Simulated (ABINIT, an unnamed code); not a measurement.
**GaCuSe2 (I-42d): changed settings of a GW run in ABINIT**

A base run on GaCuSe2 (I-42d), then changed inputs.

Program: ABINIT 10.8.3. Level of theory: PBE and many-body steps on it, plane waves. Results are calculated unless marked as measured.

In doubt: a PseudoDojo file used here is known to give poor structures and forces, which bears on pressures, cells, forces and phonons.

## Step 1: Starting point

It takes space group I-42d (No. 122, tetragonal). The conventional cell has a = 5.619 Å, b = 5.619 Å, c = 11.026 Å, α = 90.00°, β = 90.00°, γ = 90.00°. Ga has 4 Se at 2.42 Å nearest. Nearest to Cu lie 4 Se at 2.42 Å. Nearest to Se lie 2 Ga at 2.42 Å and 2 Cu at 2.42 Å. Farther neighbours and most contacts between anions are not listed.

Coordinates:

```cif
data_structure
_symmetry_space_group_name_H-M 'I-42d'
_symmetry_Int_Tables_number 122
_cell_length_a 5.6191
_cell_length_b 5.6191
_cell_length_c 11.0260
_cell_angle_alpha 90.000
_cell_angle_beta 90.000
_cell_angle_gamma 90.000
_cell_volume 348.14
loop_
_atom_site_label
_atom_site_type_symbol
_atom_site_symmetry_multiplicity
_atom_site_Wyckoff_symbol
_atom_site_fract_x
_atom_site_fract_y
_atom_site_fract_z
_atom_site_occupancy
Ga1 Ga 4 b 0.50000 0.50000 0.00000 1
Cu1 Cu 4 a 0.00000 0.00000 0.00000 1
Se1 Se 8 d 0.25062 0.25000 0.12500 1
```

The cell and positions come from the Crystallography Open Database and are kept as given unless a step says otherwise.

## Step 2: Screening, 2×2×2 mesh, 203 bands, screening to 114.3 eV

This step: ABINIT 10.8.3; RPA screening on PBE, plane waves, norm-conserving pseudopotentials.

The RPA dielectric matrix is built and inverted for each q.

run.abi

```
acell 3*1.0 Angstrom
rprim 
  -2.809550000000 2.809550000000 5.513000000000
  2.809550000000 -2.809550000000 5.513000000000
  2.809550000000 2.809550000000 -5.513000000000
ntypat 3
znucl 31 29 34
natom 8
typat 1 1 2 2 3 3 3 3
xred 
  0.500000000000 0.500000000000 0.000000000000
  0.250000000000 0.750000000000 0.500000000000
  0.000000000000 0.000000000000 0.000000000000
  0.750000000000 0.250000000000 0.500000000000
  0.375000000000 0.375620000000 0.500620000000
  0.624380000000 0.125000000000 0.999380000000
  0.875000000000 0.874380000000 0.499380000000
  0.125620000000 0.625000000000 0.000620000000
pp_dirpath "pseudos"
pseudos "Ga.upf, Cu.upf, Se.upf"
ecut 50
ngkpt 2 2 2
nshiftk 1
shiftk 0 0 0
kptopt 1
chksymbreak 0
istwfk *1
occopt 1
irdwfk 1
optdriver 3
nband 203
ecuteps 4.2
inclvkb 2
awtr 1
symchi 1
indata_prefix "in"
outdata_prefix "out"
tmpdata_prefix "tmp"
gwmem 10
```

Run with:

```
OMP_NUM_THREADS=1 mpirun -n 16 abinit run.abi > log
```

The log of the run:

```text
.Version 10.8.3 of ABINIT. v10.8.2 released Aug 2026.

 Symmetries : space group I-4 2 d (#122); Bravais tI (body-center tetrag.)
[... echo of the input left out ...]
== DATASET  1 ==================================================================
-   mpi_nproc: 16, omp_nthreads: 1 (-1 if OMP is not activated)

--- !DatasetInfo
iteration_state: {dtset: 1, }
dimensions: {natom: 8, nkpt: 4, mband: 203, nsppol: 1, nspinor: 1, nspden: 1, mpw: 19844, }
cutoff_energies: {ecut:  50.0, pawecutdg:  -1.0, }
electrons: {nelect:   1.76000000E+02, charge:   0.00000000E+00, occopt:   1.00000000E+00, tsmear:   1.00000000E-02, }

 SCREENING: Calculation of the susceptibility and dielectric matrices

 Based on a program developped by R.W. Godby, V. Olevano, G. Onida, and L. Reining.
 Incorporated in ABINIT by V. Olevano, G.-M. Rignanese, and M. Torrent.
.Using double precision arithmetic ; gwpc =  8

[... cell and pseudopotentials left out ...]
--------------------------------------------------------------------------------

 ==== K-mesh for the wavefunctions ====
 Number of points in the irreducible wedge :     4
[... list of points left out ...]
 Together with  8 symmetry operations and time-reversal symmetry
 yields     8 points in the full Brillouin Zone.

 ==== Q-mesh for the screening function ====
 Number of points in the irreducible wedge :     4
[... list of points left out ...]
 Together with  8 symmetry operations and time-reversal symmetry
 yields     8 points in the full Brillouin Zone.

 setmesh: FFT mesh size selected  =   120x  120x  120
          total number of points  =      1728000

 vcoul_init : cutoff-mode = AUXILIARY_FUNCTION
 q-points for optical limit:   1
     1)      0.000010    0.000020    0.000030

- screening: taking advantage of time-reversal symmetry
- Maximum band index for partially occupied states nbvw = 88
- Remaining bands to be divided among processors   nbcw = 115
- Number of bands treated by each node ~7

 Number of electrons calculated from density =  176.0000; Expected =  176.0000
 average of density, n =  0.149829
 r_s =    1.1680
 omega_plasma =   37.3382 [eV]

 calculating chi0 at frequencies [eV] :
  1    0.000000E+00    0.000000E+00
  2    0.000000E+00    3.733816E+01

--------------------------------------------------------------------------------
  q-point number  1        q = ( 0.000000, 0.000000, 0.000000) [r.l.u.]
--------------------------------------------------------------------------------
[... chi0 elements left out ...]
 For q-point:  0.000010 0.000020 0.000030
  dielectric constant = 338.8199
  dielectric constant without local fields = 373.7697

  Average fulfillment of the sum rule on Im[epsilon] for q-point    1 :     21.60  [%]
[... wings left out ...]
  q-point number  2        q = ( 0.500000, 0.000000, 0.000000) [r.l.u.]
--------------------------------------------------------------------------------
[... chi0 elements left out ...]
  Average fulfillment of the sum rule on Im[epsilon] for q-point    2 :     23.30  [%]

 [... 2 further q-points ...]
```

Run time: 25 min. Hardware: 16 MPI ranks of Arm Neoverse V1, shared host; peak memory 10 GiB; 6.6 h of CPU time.

Numbers from this step:

```yaml
eps_infinity_with_local_fields_on_this_mesh_along_the_program_s_q_direction: 338.8
the_same_without_local_fields: 373.8
plasma_frequency: 37.34 eV
plane_waves_in_the_screening_matrix: 461
```

Local fields lower ε∞ by 9 %. The value itself is an artefact of the mesh, where one narrow direct gap carries too much weight.

## Step 3: Base

The self-energy is evaluated for the states that the input lists, and the levels follow from it, in one-shot runs by the linearised quasiparticle equation.

This step: G0W0 on PBE, plane waves, norm-conserving pseudopotentials.

run.abi: that of step 2 with these lines changed.

```diff
@@ -29,8 +29,15 @@
 irdwfk 1
-optdriver 3
+optdriver 4
 nband 203
+gwcalctyp 0
+ecutsigx 50
+symsigma 1
+nkptgw 1
+kptgw 
+  0.0000000000 0.0000000000 0.0000000000
+bdgw 
+  86 90
 ecuteps 4.2
-inclvkb 2
-awtr 1
-symchi 1
+irdscr 1
+ppmodel 1
 indata_prefix "in"
@@ -38,2 +45,2 @@
 tmpdata_prefix "tmp"
-gwmem 10
+gwmem 00
```

The log of the run:

```text
.Version 10.8.3 of ABINIT. v10.8.2 released Aug 2026.

 Symmetries : space group I-4 2 d (#122); Bravais tI (body-center tetrag.)
[... echo of the input left out ...]
== DATASET  1 ==================================================================
-   mpi_nproc: 16, omp_nthreads: 1 (-1 if OMP is not activated)

--- !DatasetInfo
iteration_state: {dtset: 1, }
dimensions: {natom: 8, nkpt: 4, mband: 203, nsppol: 1, nspinor: 1, nspden: 1, mpw: 19844, }
cutoff_energies: {ecut:  50.0, pawecutdg:  -1.0, }
electrons: {nelect:   1.76000000E+02, charge:   0.00000000E+00, occopt:   1.00000000E+00, tsmear:   1.00000000E-02, }

 SIGMA: Calculation of the GW corrections

 Based on a program developped by R.W. Godby, V. Olevano, G. Onida, and L. Reining.
 Incorporated in ABINIT by V. Olevano, G.-M. Rignanese, and M. Torrent.
.Using double precision arithmetic ; gwpc =  8

[... cell and pseudopotentials left out ...]
--------------------------------------------------------------------------------

 ==== K-mesh for the wavefunctions ====
 Number of points in the irreducible wedge :     4
[... list of points left out ...]
 Together with  8 symmetry operations and time-reversal symmetry
 yields     8 points in the full Brillouin Zone.

 ==== Q-mesh for screening function ====
 Number of points in the irreducible wedge :     4
[... list of points left out ...]
 Together with  8 symmetry operations and time-reversal symmetry
 yields     8 points in the full Brillouin Zone.

 vcoul_init : cutoff-mode = AUXILIARY_FUNCTION
 q-points for optical limit:   1
     1)      0.000010    0.000020    0.000030
 setmesh: FFT mesh size selected  =   180x  180x  180
          total number of points  =      5832000

 Number of electrons calculated from density =  176.0000; Expected =  176.0000
 average of density, n =  0.149829
 r_s =    1.1680
 omega_plasma =   37.3382 [eV]

 === KS Band Gaps ===
  >>>> For spin  1
   Minimum direct gap =   0.2244 [eV], located at k-point      :   0.0000  0.0000  0.0000
   Fundamental gap    =   0.2244 [eV], Top of valence bands at :   0.0000  0.0000  0.0000
                                       Bottom of conduction at :   0.0000  0.0000  0.0000
 SIGMA fundamental parameters:
 PLASMON POLE MODEL  1
 number of plane-waves for SigmaX                19805
 number of plane-waves for SigmaC and W            461
 number of plane-waves for wavefunctions         19805
 number of bands                                   203
 number of independent spin polarizations            1
 number of spinorial components                      1
 number of k-points in IBZ                           4
 number of q-points in IBZ                           4
 number of symmetry operations                       8
 number of k-points in BZ                            8
 number of q-points in BZ                            8
 number of frequencies for dSigma/dE                 9
 frequency step for dSigma/dE [eV]                0.25
 number of omega for Sigma on real axis              0
 max omega for Sigma on real axis  [eV]           0.00
 zcut for avoiding poles [eV]                     0.10

 EPSILON^-1 parameters (SCR file):
 dimension of the eps^-1 matrix on file            461
 dimension of the eps^-1 matrix used               461
 number of plane-waves for wavefunctions         19805
 number of bands                                   203
 number of q-points in IBZ                           4
 number of frequencies                               2
 number of real frequencies                          1
 number of imag frequencies                          1

 matrix elements of self-energy operator (all in [eV])

 Perturbative Calculation

--- !SelfEnergy_ee
iteration_state: {dtset: 1, }
kpoint     : [   0.000,    0.000,    0.000, ]
spin       : 1
KS_gap     :    0.224
QP_gap     :    0.597
Delta_QP_KS:    0.373
data: !SigmaeeData |
     Band     E0 <VxcDFT>   SigX SigC(E0)      Z dSigC/dE  Sig(E)    E-E0       E
       86   5.675 -23.582 -27.497   4.501   0.758  -0.319 -23.137   0.445   6.120
       87   5.675 -23.582 -27.497   4.501   0.758  -0.319 -23.137   0.445   6.120
       88   5.803 -23.857 -27.887   4.621   0.757  -0.321 -23.409   0.447   6.250
       89   6.027 -13.773  -9.748  -3.016   0.813  -0.230 -12.953   0.820   6.848
       90   7.704 -11.977  -8.460  -2.944   0.815  -0.227 -11.511   0.466   8.171

== END DATASET(S) ==============================================================
================================================================================

 -outvars: echo values of variables after computation  --------
           etotal      0.0000000000E+00
            nband         203
             nkpt           4
          spgroup         122
 [... the other variables as echoed above ...]

 Calculation completed.
```

Wall time 61 s (16 MPI ranks); peak memory 20 GiB; 16 min of CPU time.

Numbers from this step:

```yaml
g0w0_gap_on_the_points_computed: 0.5980 eV
starting_gap_on_the_mesh: 0.2242 eV
k_of_the_valence_top: 0, 0, 0
k_of_the_conduction_bottom: 0, 0, 0
z_at_the_valence_top: 0.757
z_at_the_conduction_bottom: 0.813
least_direct_g0w0_gap_on_the_computed_points: 0.5980 eV
```

The gap on the mesh goes from 0.22 eV to 0.60 eV, a correction of +0.37 eV.

## Step 4: Broadening of the poles

run.abi: that of step 3 with these lines changed.

```diff
@@ -42,2 +42,3 @@
 ppmodel 1
+zcut 1.0 eV
 indata_prefix "in"
```

The log of the run:

```text
.Version 10.8.3 of ABINIT. v10.8.2 released Aug 2026.

 Symmetries : space group I-4 2 d (#122); Bravais tI (body-center tetrag.)
[... echo of the input left out ...]
== DATASET  1 ==================================================================
-   mpi_nproc: 16, omp_nthreads: 1 (-1 if OMP is not activated)

--- !DatasetInfo
iteration_state: {dtset: 1, }
dimensions: {natom: 8, nkpt: 4, mband: 203, nsppol: 1, nspinor: 1, nspden: 1, mpw: 19844, }
cutoff_energies: {ecut:  50.0, pawecutdg:  -1.0, }
electrons: {nelect:   1.76000000E+02, charge:   0.00000000E+00, occopt:   1.00000000E+00, tsmear:   1.00000000E-02, }

 SIGMA: Calculation of the GW corrections

 Based on a program developped by R.W. Godby, V. Olevano, G. Onida, and L. Reining.
 Incorporated in ABINIT by V. Olevano, G.-M. Rignanese, and M. Torrent.
.Using double precision arithmetic ; gwpc =  8

[... cell and pseudopotentials left out ...]
--------------------------------------------------------------------------------

 ==== K-mesh for the wavefunctions ====
 Number of points in the irreducible wedge :     4
[... list of points left out ...]
 Together with  8 symmetry operations and time-reversal symmetry
 yields     8 points in the full Brillouin Zone.

 ==== Q-mesh for screening function ====
 Number of points in the irreducible wedge :     4
[... list of points left out ...]
 Together with  8 symmetry operations and time-reversal symmetry
 yields     8 points in the full Brillouin Zone.

 vcoul_init : cutoff-mode = AUXILIARY_FUNCTION
 q-points for optical limit:   1
     1)      0.000010    0.000020    0.000030
 setmesh: FFT mesh size selected  =   180x  180x  180
          total number of points  =      5832000

 Number of electrons calculated from density =  176.0000; Expected =  176.0000
[...]
number of q-points in IBZ                           4
 number of symmetry operations                       8
 number of k-points in BZ                            8
 number of q-points in BZ                            8
 number of frequencies for dSigma/dE                 9
 frequency step for dSigma/dE [eV]                0.25
 number of omega for Sigma on real axis              0
 max omega for Sigma on real axis  [eV]           0.00
 zcut for avoiding poles [eV]                     1.00

 EPSILON^-1 parameters (SCR file):
 dimension of the eps^-1 matrix on file            461
 dimension of the eps^-1 matrix used               461
 number of plane-waves for wavefunctions         19805
 number of bands                                   203
 number of q-points in IBZ                           4
 number of frequencies                               2
 number of real frequencies                          1
 number of imag frequencies                          1

 matrix elements of self-energy operator (all in [eV])

 Perturbative Calculation

--- !SelfEnergy_ee
iteration_state: {dtset: 1, }
kpoint     : [   0.000,    0.000,    0.000, ]
spin       : 1
KS_gap     :    0.224
QP_gap     :    0.597
Delta_QP_KS:    0.373
data: !SigmaeeData |
     Band     E0 <VxcDFT>   SigX SigC(E0)      Z dSigC/dE  Sig(E)    E-E0       E
       86   5.675 -23.582 -27.497   4.501   0.758  -0.319 -23.137   0.445   6.120
       87   5.675 -23.582 -27.497   4.501   0.758  -0.319 -23.137   0.445   6.120
       88   5.803 -23.857 -27.887   4.621   0.757  -0.321 -23.409   0.447   6.250
       89   6.027 -13.773  -9.748  -3.016   0.813  -0.230 -12.953   0.820   6.848
       90   7.704 -11.977  -8.460  -2.944   0.815  -0.227 -11.511   0.466   8.171

== END DATASET(S) ==============================================================
================================================================================

 -outvars: echo values of variables after computation  --------
           etotal      0.0000000000E+00
            nband         203
             nkpt           4
          spgroup         122
 [... the other variables as echoed above ...]

 Calculation completed.
```

Wall time 62 s (16 MPI ranks); peak memory 19 GiB; 16 min of CPU time.

This step gave:

```
G0W0 gap on the points computed              : 0.5980 eV
starting gap on the mesh                     : 0.2242 eV
k of the valence top                         : 0, 0, 0
k of the conduction bottom                   : 0, 0, 0
Z at the valence top                         : 0.757
Z at the conduction bottom                   : 0.813
least direct G0W0 gap on the computed points : 0.5980 eV
```

Against G0W0 in ABINIT (2×2×2 mesh, 203 bands, screening to 114.3 eV, Godby-Needs plasmon pole), the gap moves by +0.000 eV.

(Part 1 of 2 ends here.)

[Paths, hosts, dates, memory and timing lines, banners, echoed tables and standing remarks are left out of the program output.]

[Logs are printed without paths, hosts, clocks, repeated set-up lines and the standing remarks that a program may print on its own settings, such as how far it seeks lower states.]

[Runs of the session that timed out or met a known fault of the program may be left out.]

[Hosts, paths, dates, database ids (printed as entryN), source tags and the programs' standing remarks are cut or masked in the printed files.]

[G0W0 gaps are taken among the corrected bands and points alone; a level outside them can change the order at an edge.]

[Where the unnamed code stands beside ABINIT at settings called matched, ABINIT's density can come from a denser mesh and the files from another edition; pairs whose starting gaps differed by over 0.03 eV were left out, so agreement reads better than it is.]
